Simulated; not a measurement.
# Charge state 0 of V_N (site 1) in Al2GaN3 (Cm), part 2 of 2

Aim: the structure, spin and electronic states of V_N (site 1) in Al2GaN3 (Cm) with charge 0. The model is a cell of 24 host atoms with 1 N taken out.

Plane-wave PAW DFT, LDA; relaxation and single points of a defect supercell.

So far: The starting structure; Geometry, LDA.

**3. Single point on the relaxed structure**

Level of this step: plane-wave PAW DFT, LDA; single point of a neutral defect supercell on the structure relaxed with LDA; PAW set soft_1.

The relaxed structure is kept and the sampling changed to a 2×2×2 shifted mesh. This run also reports how far each state near the gap is spread, and the spin density at the nuclei.

The sampling is now a 2×2×2 shifted mesh.

The input, q0_M1.point/input.yaml:

```yaml
crystal:
  checkpoint: "../q0_M1.relax.run"
  host: checkpoint
basis:
  ecutwfc: 420
  xc_grid: 2
hamiltonian:
  xc: lda
  pseudopotentials: { kind: paw, paw: { folder: soft_1 }, xc_functional: pbe }
kpoints:
  mp_grid: { grid: [2, 2, 2], shift: [0.5, 0.5, 0.5] }
magnetization:
  spin_polarized: true
  initial_magnetization: 1
  spin_locking: { lock_magnetization: hard }
scf:
  occupations: { method: fermi_dirac, width: 0.01 }
  max_iter: 60
output:
  forces: true
  eigenvalues: true
  charged_corrections:
    epsilon: [[4.98, 0.0, -0.08], [0.0, 4.83, 0.0], [-0.08, 0.0, 4.87]]
    static_epsilon: [[9.47, 0.0, -0.51], [0.0, 8.52, 0.0], [-0.51, 0.0, 8.8]]
    defect_position: [0.409165, 0.636662, 0.515055]
  eigenstates: { localisation: true }
  populations: true
  efg: {}
  band_densities: [{ bands: [v1, v1] }, { bands: [c1, c1] }]
  write_density: true
  write_potential: true
  volumetric_format: npy
checkpoint:
  write: "../q0_M1.point.run"
  compress: false
  write_wavefunctions: false
  write_every: 100000
```

On the command line:

```bash
> dft run input.yaml --threads 8 --pin off --max-ram 15073MiB --backend cpu --events-out ev --progress --plain --runs-dir out
```

Numbers of over 12 decimals in the logs are rounded to 6 here.

The log of the run:

```text
[...]
crystal.checkpoint: the structure is that of <dir>, a `relax` run, at its step 7: its result, under lda at a charge of 0 e; 23 atoms read, 0 with a starting moment; no density is read with it (checkpoint.read); crystal.structure_sha256 for this input is
[...]
Crystal: 23 atoms, lattice volume = 251.943 Å³
Basis set: ecut = 420 eV, 4951 PW (Γ), exchange–correlation on 90×80×100 points (8 copies of the dense FFT grid, shifted against one another)
Bands: 89, of which v1, the nominal top of the filled ones, is band 66 counted from 1 (65 counted from 0)
Symmetry: 1 space group operations
[...]
k-points: 4 of 8 (time reversal used)
[...]
Starting moments: Σ|m| = 1 μB on 23 of 23 sites
[...]
SCF iter   1: F=—  HF=-23079.391869 eV  |F-HF|=—  |Δ(HF+E_count)|=         —  Δρ=6.24e-2 (↑5.89e-2 ↓6.24e-2)  dr2=3.85e1  dr2_m=5.80e-2  M=1.000 μB ∫|m|=1.003 μB  β_m=0.30  ethr=3.10e-3  ⟨swp⟩=6.0  Hψ=2814  notcnv=0  defer=4
[...]
SCF iter  11: F=-23067.054982 eV  HF=-23067.054982 eV  |F-HF|=8.08e-9  |Δ(HF+E_count)|=   8.41e-9  Δρ=1.12e-6 (↑1.12e-6 ↓1.08e-6)  dr2=1.11e-8  dr2_m=1.68e-11  M=1.000 μB ∫|m|=1.009 μB  ethr=7.63e-11  ⟨swp⟩=16.5  Hψ=5000  notcnv=0
SCF 1 converged in 11 iterations: F = -23067.054982 eV  dr2 = 1.11e-8
[...]
SCF converged after 11 iterations
[...]
Magnetization: 1.0000 μB (66.0000 up, 65.0000 down)
Absolute magnetization: 1.0093 μB (∫|ρ↑−ρ↓|, with the PAW one-centre terms)
[...]
Per-site moments (μB) at R_I (Å): [(0.020020, 0.774420), (0.015302, 0.777145), (0.036418, 0.772479), [... 20 left out ...]
Free energy (F): -23067.054982 eV
[...]
Internal energy: -23067.054982 eV  (E = F + TS)
E sigma→0 (E₀):  -23067.054982 eV
Fermi energy:    11.170114 (↑ 11.307568, ↓ 9.567887) eV
[...]
--- Forces (eV/Å), atoms counted from 1 ---
  atom   1  Al    -0.02875566     0.25365315     0.03826475
  atom   2  Al    -0.03370522     0.00090226    -0.06007733
  atom   3  Al    -0.08632349    -0.25085789     0.12043271
  [... 5 atoms left out ...]
  atom   9  N     -0.00081844     0.10731762    -0.00854369
  [... 1 atom left out ...]
  atom  11  N      0.02287509    -0.01613211     0.08101739
  [... 2 atoms left out ...]
  atom  14  Al     0.16189124     0.19948251     0.00772588
  [... 3 atoms left out ...]
  atom  18  N     -0.00525843    -0.00589915     0.12667298
  [... 1 atom left out ...]
  atom  20  N     -0.15221698     0.02058999    -0.13292035
  [... 1 atom left out ...]
  atom  22  N      0.13391960    -0.14584566    -0.01302073
  atom  23  N      0.07233933    -0.08024556    -0.06133891
  max |Σ_I F_I| component: 1.52e-5 eV/Å
--- PAW observables at the nuclei: V_zz in 10²¹ V/m², potentials from the cell's mean, atoms counted from 1 ---
  atom   1  Al V_zz =    +3.056066   η = 0.3366   by run symmetry: allowed
            electrostatic potential = -1232.121560 V   contact ρ = 10027.450354 e/Å³   contact ρ_s (e/Å³): all electrons +0.984008, valence +1.009125
  atom   2  Al V_zz =    +2.508558   η = 0.4700   by run symmetry: allowed
[...]
atom   3  Al V_zz =    +2.121447   η = 0.1486   by run symmetry: allowed
[...]
atom   9  N  V_zz =    -1.282619   η = 0.5141   by run symmetry: allowed
[...]
atom  11  N  V_zz =    +1.449891   η = 0.8520   by run symmetry: allowed
[...]
atom  14  Al V_zz =    +3.065322   η = 0.1918   by run symmetry: allowed
[...]
atom  18  N  V_zz =    +1.600029   η = 0.5039   by run symmetry: allowed
[...]
atom  20  N  V_zz =    +1.175324   η = 0.5894   by run symmetry: allowed
[...]
atom  22  N  V_zz =    +1.723296   η = 0.5932   by run symmetry: allowed
[...]
atom  23  N  V_zz =    +1.435826   η = 0.7590   by run symmetry: allowed
[...]
--- Band table (eV; the first three rows and the last of 8) ---
[...]
[... further k-points left out ...]
--- Löwdin populations: 23 sites ---
  site symbol       q [e]    m [muB]
     0     Al      2.1875     0.1501
     1     Al      2.1864     0.1146
     2     Al      2.2070     0.2592
  [... 5 atoms left out ...]
     8      N      5.7953     0.0004
  [... 1 atom left out ...]
    10      N      5.9173     0.0074
  [... 2 atoms left out ...]
    13     Al      2.1796     0.1137
  [... 3 atoms left out ...]
    17      N      5.9243     0.0144
  [... 1 atom left out ...]
    19      N      5.9761     0.0319
  [... 1 atom left out ...]
    21      N      5.8621     0.0463
    22      N      5.9230     0.0080
  spilling = 0.004546 (of n_electrons = 131.000000)
--- Band densities, each state counted as filled ---
  window                                       electrons  max residual (eV)  cut levels
  bands: [v1, v1]                    1.000000 + 1.000000             1.1e-4           0
  bands: [c1, c1]                    1.000000 + 1.000000             1.1e-4           0
```

Wall time 6 s (8 threads of Arm Neoverse V2, shared host); peak memory 1 GiB.

The column dr2 measures how far the density is from self-consistency, as an energy; F and HF (Harris–Foulkes) agree once it is small.

Under LDA at a 2×2×2 shifted mesh the largest force component on this structure is 0.25 eV/Å, so it isn't at rest in these settings.

States next to the filling edge at the first k-point, on the run's own zero (eigenstates.tsv). The participation number counts the atoms that a state is spread over, of 23; bands count from 0.

| spin | band | energy (eV) | occupation | participation | largest share on | share |
| --- | --- | --- | --- | --- | --- | --- |
| down | 59 | 6.729 | 1.00 | 11.5 | N8 | 0.16 |
| down | 60 | 6.858 | 1.00 | 11.6 | N9 | 0.16 |
| down | 61 | 6.944 | 1.00 | 10.7 | N21 | 0.18 |
| down | 62 | 7.093 | 1.00 | 11.6 | N9 | 0.17 |
| down | 63 | 7.158 | 1.00 | 14.1 | N10 | 0.11 |
| down | 64 | 7.903 | 1.00 | 11.6 | Al14 | 0.15 |
| down | 65 | 11.232 | 0.00 | 10.0 | Al3 | 0.20 |
| down | 66 | 11.838 | 0.00 | 11.1 | Al2 | 0.18 |
| down | 67 | 12.046 | 0.00 | 10.2 | Al14 | 0.19 |
| down | 68 | 12.812 | 0.00 | 21.7 | Al4 | 0.06 |
| down | 69 | 13.118 | 0.00 | 21.9 | Al4 | 0.06 |
| up | 60 | 6.838 | 1.00 | 11.6 | N9 | 0.16 |
| up | 61 | 6.914 | 1.00 | 11.0 | N21 | 0.17 |
| up | 62 | 7.061 | 1.00 | 11.4 | N9 | 0.18 |
| up | 63 | 7.123 | 1.00 | 14.1 | N21 | 0.11 |
| up | 64 | 7.670 | 1.00 | 13.0 | Al14 | 0.13 |
| up | 65 | 10.813 | 1.00 | 9.7 | Al3 | 0.21 |
| up | 66 | 11.648 | 0.00 | 10.5 | Al2 | 0.17 |
| up | 67 | 11.820 | 0.00 | 10.4 | Al14 | 0.17 |
| up | 68 | 12.730 | 0.00 | 21.5 | Al4 | 0.06 |
| up | 69 | 13.039 | 0.00 | 21.8 | Al3 | 0.06 |
| up | 70 | 13.464 | 0.00 | 19.6 | Ga16 | 0.08 |

Under LDA at the first k-point of a 2×2×2 shifted mesh, the highest filled state is spin up, spread over 10 of 23 atoms, and the lowest empty one, 0.42 eV above it, is spin down, spread over 10 of 23 atoms.

Löwdin populations of the atoms near the centre, and their excess over far atoms of the same element, which can also hold differences between inequivalent host sites (the log counts sites from 0):

| atom | distance from the centre (Å) | electrons | excess |
| --- | --- | --- | --- |
| Al14 | 1.82 | 2.180 | 0.239 |
| Al2 | 1.85 | 2.186 | 0.245 |
| Al1 | 1.88 | 2.188 | 0.246 |
| Al3 | 1.95 | 2.207 | 0.266 |
| N22 | 2.99 | 5.862 | -0.023 |
| N11 | 3.01 | 5.917 | 0.032 |
| N9 | 3.02 | 5.795 | -0.090 |
| N23 | 3.04 | 5.923 | 0.037 |

The atoms' spheres hold 0.27 of the 1 μB, none over 0.04 μB.

Isotropic hyperfine couplings from the contact spin densities (Fermi contact term with core polarisation, no dipolar part), the largest:

| atom | isotope | distance from the centre (Å) | contact spin density (e/Å³) | A (MHz) |
| --- | --- | --- | --- | --- |
| Al3 | 27Al | 1.95 | 1.91 | 330.2 |
| Al1 | 27Al | 1.88 | 0.984 | 170.0 |
| Al2 | 27Al | 1.85 | 0.627 | 108.3 |
| Al14 | 27Al | 1.82 | 0.599 | 103.5 |
| Ga17 | 69Ga | 3.61 | 0.366 | 58.3 |
| Al15 | 27Al | 4.72 | 0.312 | 53.9 |
| N22 | 14N | 2.99 | 0.783 | 37.5 |
| N19 | 14N | 3.17 | 0.535 | 25.6 |
| Ga5 | 69Ga | 3.62 | 0.128 | 20.4 |
| Ga16 | 69Ga | 3.65 | 0.105 | 16.8 |

Spin density in the ac plane at fractional y = 0.637, through the centre, with atoms of Ga and N within 0.45 Å of it.

Values in units of 1e-2 e/Å³, 11 rows by 16 columns, each cell a mean:
```
 0.0  0.0  0.0  0.0  0.0  0.0  0.0  0.0  0.0  0.0  0.0  0.0  0.0  0.0  0.1  0.1
 0.0  0.0  0.0  0.1  0.0  0.0  0.0  0.0  0.1  0.1  0.1  0.1  0.0  0.0  0.1  0.1
 0.1  0.1  0.2  0.3  0.3  0.2  0.1  0.2  0.5  0.6  0.5  0.3  0.2  0.1  0.0  0.0
 0.0  0.2  0.5  0.8  0.8  0.4  0.0  0.3  1.1  1.4  1.2  0.7  0.2  0.0  0.0  0.0
 0.4  0.3  0.9  1.7  1.7  0.9  0.1  0.1  0.8  1.4  1.4  0.7  0.3  1.3  1.9  1.1
 0.9  0.4  1.2  2.3  2.5  1.6  0.6  0.0  0.1  0.6  0.7  0.4  0.5  2.6  2.9  1.8
 0.1  0.3  0.7  1.4  1.7  1.4  0.7  0.2 -0.1  0.0  0.1  0.1  0.1  0.2  0.1  0.0
 0.0  0.1  0.1  0.3  0.5  0.5  0.4  0.2  0.1  0.0  0.0  0.0  0.0  0.0  0.0  0.0
 0.0  0.0  0.0  0.0  0.1  0.1  0.1  0.1  0.1  0.0  0.0  0.0  0.0  0.0  0.0  0.0
 0.0  0.0  0.0  0.1  0.1  0.0  0.0  0.0  0.0  0.0  0.0  0.0  0.0  0.0  0.0  0.0
 0.0  0.0  0.0  0.1  0.0  0.0  0.0  0.0  0.0  0.1  0.0  0.0  0.0  0.0  0.0  0.0
```
Columns run along a (6.2 Å), rows up along c (7.4 Å). Atoms in or near the plane, at fractional coordinates: Ga at (0.14, 0.06), Ga at (0.64, 0.05), N at (0.91, 0.51).

Valence density in the ac plane at fractional y = 0.637, through the centre, with atoms of Ga and N within 0.45 Å of it. It is the smooth field of the valence electrons, not physical close to the nuclei.

Ten steps, logarithmic in the rise over the least value, from '0' (0.1 e/Å³) to '9' (5.5 e/Å³), each cell a mean:
```
54444566544444566
53223577642224676
42112466531113566
31001355421012444
21001233310001233
10000122210001222
31001122211012344
43111122221123566
64211222222235788
74222222222235888
64211222222235788
42111111211123565
21111111111112333
11111000011111111
11221100012221000
12333100023332000
24554200135543100
35886311247874211
36996432358984333
45775444446764444
```
Columns run along a (6.2 Å), rows up along c (7.4 Å). Atoms in or near the plane, at fractional coordinates: Ga at (0.14, 0.06), Ga at (0.64, 0.05), N at (0.91, 0.51).

Electrostatic potential energy in the ac plane at fractional y = 0.637, through the centre, with atoms of Ga and N within 0.45 Å of it. With pseudopotentials it is smooth inside the atoms' cores, unlike the true potential.

Values in eV, 11 rows by 16 columns, each cell a mean:
```
  8   7   4   5   8   4  -9  -5   7   6   4   4   7   5  -8  -4
  8  10  11  11  10   6  -2   0   8  11  11  11  10   6  -1   1
  3   9  11  11   8   2  -4  -3   3   9  11  10   7   0  -6  -5
  7  10  11  10   9   5   1   1   6   9  10  10   9   5   1   2
  3  10   9   9  10  11  11  11  10   8   7   8   9  -2 -10  -9
 -3   8   7   7   9  12  12  12   9   5   2   4   7  -8 -12 -12
 10  10   9   9  10  11  11  10   9   7   6   7   9   9   4   5
 11  11  11  11  11  11  10  10  10  11  10  11  11  10  10  10
 10   7   5   6   8  10  11  11  10   7   5   6   8  10  10  10
  4   2   9   7   0   7  11  10   4   2   8   6   0   7  11  10
  4   2  10   9   0   7  10   9   3   3  10   9   0   7   9   9
```
Columns run along a (6.2 Å; values clipped at the 3rd and 97th percentile), rows up along c (7.4 Å). Atoms in or near the plane, at fractional coordinates: Ga at (0.14, 0.06), Ga at (0.64, 0.05), N at (0.91, 0.51).

**4. A series in k-mesh**

The input, q0_M1.s0/input.yaml:

```yaml
crystal:
  checkpoint: "../q0_M1.relax.run"
  host: checkpoint
basis:
  ecutwfc: 420
  xc_grid: 2
hamiltonian:
  xc: lda
  pseudopotentials: { kind: paw, paw: { folder: soft_1 }, xc_functional: pbe }
kpoints:
  mp_grid: { grid: [1, 1, 1] }
magnetization:
  spin_polarized: true
  initial_magnetization: 1
  spin_locking: { lock_magnetization: hard }
scf:
  occupations: { method: fermi_dirac, width: 0.01 }
  max_iter: 60
output:
  forces: true
  eigenvalues: true
  charged_corrections:
    epsilon: [[4.98, 0.0, -0.08], [0.0, 4.83, 0.0], [-0.08, 0.0, 4.87]]
    static_epsilon: [[9.47, 0.0, -0.51], [0.0, 8.52, 0.0], [-0.51, 0.0, 8.8]]
    defect_position: [0.409165, 0.636662, 0.515055]
checkpoint:
  write: "../q0_M1.s0.run"
  compress: false
  write_wavefunctions: false
  write_every: 100000
```

Single points on the same structure, on Arm Neoverse V2, shared host:

| setting | threads | energy less the last (eV) | largest force (eV/Å) | SCF cycles | time | peak memory (GiB) |
| --- | --- | --- | --- | --- | --- | --- |
| 1x1x1 Gamma | 8 | 3.4425 | 0.889 | 11 | 1.1 s | 0.40 |
| 1x1x1 quarter point | 8 | -0.0660 | 0.009 | 11 | 1.6 s | 0.49 |
| 1x1x1 zone corner | 8 | -2.4859 | 0.797 | 15 | 1.2 s | 0.47 |
| 2x2x2 Gamma | 8 | 0.0092 | 0.502 | 10 | 3.5 s | 1.1 |
| 3x3x3 Gamma | 8 | 0.0000 | 0.318 | 11 | 12 s | 1.3 |

From the caveats of place-levels on the LDA run of this state at a 2×2×2 shifted mesh, each cut to its opening words:

- charge 0 (1 μB): its alignment with the host at atomic sites is doubtful: the mean over the far sites moves by -0.0569 eV from their farther parts to their nearer, more than [...]

**5. Summary of results**

```yaml
charge: 0
total_moment: 1.00 μB, locked in the input
energy_gained_in_the_first_finished_relaxation_of_this_state_as_set_up: 0.80 eV, from the randomly displaced start
largest_displacement_from_the_ideal_sites: 0.09 Å
atoms_nearest_to_the_centre: Al 1.82, Al 1.85, Al 1.88, Al 1.95, N 2.99, N 3.01, N 3.02, N 3.04 Å
highest_filled_state_at_the_first_k_point: spin up, spread over 10 of 23 atoms
lowest_empty_state_at_the_first_k_point: 0.42 eV above it, spin down, spread over 10 of 23 atoms
```

In words: At charge 0 the cell relaxes by 0.80 eV from its start (a figure that depends in part on that start) in its first finished relaxation; after the last one (LDA) atoms stand up to 0.09 Å from the ideal sites; at the first k-point the highest filled state is spread over 10 of 23 atoms and the lowest empty one lies 0.42 eV above it. place-levels (LDA) holds charge 0 at 1 μB, and puts (+1/0) at 3.26 eV above the valence top, with a gap of 3.54 eV. The energy fell by 0.798 eV from the randomly displaced start; against the sites as typed, N22 ends farthest off, by 0.09 Å, once the mean shift is taken out. Limits: the images are only 5.9 Å apart; LDA makes the gap too small and tends to spread out bound carriers; force components of up to 0.25 eV/Å remain in a run at the final settings.

[Logs are printed without paths, hosts, clocks, repeated set-up lines and the standing remarks that a program may print on its own settings, such as how far it seeks lower states.]

[Hosts, paths, dates, database ids (printed as entryN), source tags and the programs' standing remarks are cut or masked in the printed files.]

[A defect's name tells the site on which it was built; relaxed atoms can leave that site.]

[For some hosts the program warned that the k-mesh of the response run may be too coarse for force constants and the static dielectric constant; such warnings are not shown here.]
